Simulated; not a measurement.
In doubt: masses and optical values from hybrid runs of this build are listed as unsure, which bears on the screening that GW takes from such a start.

Rows from a G0W0 calculation on SnF4 (I4/mmm) (G0W0 on PBE0, plane waves, PAW; 6×6×6 mesh, 417 empty bands, screening to 200 eV), in eV. Spin-orbit coupling is left out.

```tsv
row	k	band	start	Σx	Σc at the solution	Vxc
A	(0.000, 0.000, -0.500)	c1	11.993	-15.370	-3.916	-20.635
B	(0.000, 0.000, -0.500)	c2	12.637	-8.536	-3.765	-13.109
C	Γ	c2	15.495	-6.076	-3.400	-10.098
D	Γ	c1	7.086	-13.687	-3.017	-17.596
E	(0.000, 0.000, -0.500)	v1	0.556	-32.589	4.947	-26.744
F	Γ	v1	0.323	-32.174	4.904	-26.368
```

Give the quasiparticle energies and the shift of each level.

The quasiparticle equation reads E = start + Σx + Σc(E) − Vxc.

```tsv
row	E (eV)	shift (eV)
A	13.342	+1.349
B	13.445	+0.808
C	16.117	+0.622
D	7.979	+0.893
E	-0.342	−0.898
F	-0.580	−0.903
```

The gap over the computed points goes from 6.53 eV to 8.32 eV.

Limits: not at the basis limit; no spin-orbit coupling.

Run time: 3.7 min on 1 × NVIDIA H100 80GB HBM3 (shared by up to 3 runs) with 3 threads of AMD EPYC 7R13 (Zen 3), shared host (G0W0, PBE0, SnF4, 5 atoms, k-mesh 6×6×6, cutoff 420 eV, 417 empty bands, screening cutoff 200 eV, contour deformation).

[Paths, hosts, dates, memory and timing lines, banners, echoed tables and standing remarks are left out of the program output.]

[Logs are printed without paths, hosts, clocks, repeated set-up lines and the standing remarks that a program may print on its own settings, such as how far it seeks lower states.]

[Runs of the session that timed out or met a known fault of the program may be left out.]

[Cells called generated may have been cut or substituted from an entry of the Crystallography Open Database or the Materials Project.]

[Hosts, paths, dates, database ids (printed as entryN), source tags and the programs' standing remarks are cut or masked in the printed files.]
